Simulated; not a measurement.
## BeSe (F-43m): heat capacity C_V against temperature, fitted and tested on a withheld row

The database entry behind the starting cell differs from later determinations by our own check (about 1.3 % short), so it need not match the best structure at ambient conditions.

System: BeSe (F-43m), 1 Be and 1 Se in the cell. Cell as run: a = 3.593, b = 3.593, c = 3.593 Å, angles 60.0, 60.0, 60.0°, 2 atoms. From the study “Lattice dynamics of BeSe (F-43m)”.

Method: DFT LDA, scalar-relativistic, plane waves, PAW; PAW set soft_1. Settings shared by all rows: cutoff 420 eV, 12×12×12 k-mesh, 4×4×4 q-mesh, fixed occupations, PAW set soft 1. The program's warnings: phonon interpolation lacks quadrupole term. Without the field, the optical modes at Γ form one degenerate level at 522 cm⁻¹. With the macroscopic field of the longitudinal modes the top of the zone-centre spectrum lies at 582 cm⁻¹, against 522 cm⁻¹ without it. These are harmonic frequencies at zero temperature: anharmonic shifts, linewidths and thermal expansion are left out.

Harmonic thermodynamic functions per atom, from the density of states. Interpolated from a 4×4×4 q mesh.

The table, with one value held back:

| temperature (K) | heat capacity C_V (J/mol-atom/K) |
| --- | --- |
| 0 | 0.00 |
| 50 | 3.72 |
| 100 | 8.98 |
| 200 | 15.58 |
| 300 | 19.48 |
| 400 | 21.50 |
| 500 | 22.62 |
| 600 | 23.28 |
| 700 | 23.70 |
| 800 | ? |
| 900 | 24.17 |
| 1000 | 24.31 |

**Question.** Fit the rows given and predict the heat capacity C_V at temperature = 800 K.

**Law.** At high temperature the harmonic heat capacity approaches 3R as C_V = 3R (1 − Θ²/20T² + b/T⁴), a parabola in 1/T², with Θ the second-moment Debye temperature. Only rows above 0.85 × 3R are used. In symbols, C_V = c0 + c1 w + c2 w², w = 10⁴/T², with heat capacity C_V in J/mol-atom/K.

**Fit.** Least squares on 6 rows gives c0 = 24.9241, c1 = -62.6208 and c2 = 125.356.

| temperature (K) | w | computed | fit | computed − fit |
| --- | --- | --- | --- | --- |
| 400 | 0.0625 | 21.50 | 21.500 | 0.000 |
| 500 | 0.04 | 22.62 | 22.620 | 0.000 |
| 600 | 0.027778 | 23.28 | 23.281 | -0.001 |
| 700 | 0.020408 | 23.70 | 23.698 | 0.002 |
| 900 | 0.012346 | 24.17 | 24.170 | 0.000 |
| 1000 | 0.01 | 24.31 | 24.310 | 0.000 |

The intercept, 24.92, stands against 3R = 24.94 J/(mol K). From the linear term, Θ = √(−20 × 10⁴ c1 / c0) = 709 K.

**Prediction.** At temperature = 800 K, w = 0.015625, so the law predicts 23.976 J/mol-atom/K. The computed value is 23.98 J/mol-atom/K, within one unit of its last digit of the prediction. The row lies between fitted rows, so this is an interpolation. The miss is of the size of the rounding of the printed values.

The run (DFPT phonons, LDA, BeSe, 2 atoms, k-mesh 12×12×12, cutoff 420 eV, q-mesh 4×4×4) took 1.8 min on 4 threads of AMD EPYC 7R13 (Zen 3), shared host.

[Hosts, paths, dates, database ids (printed as entryN), source tags and the programs' standing remarks are cut or masked in the printed files.]
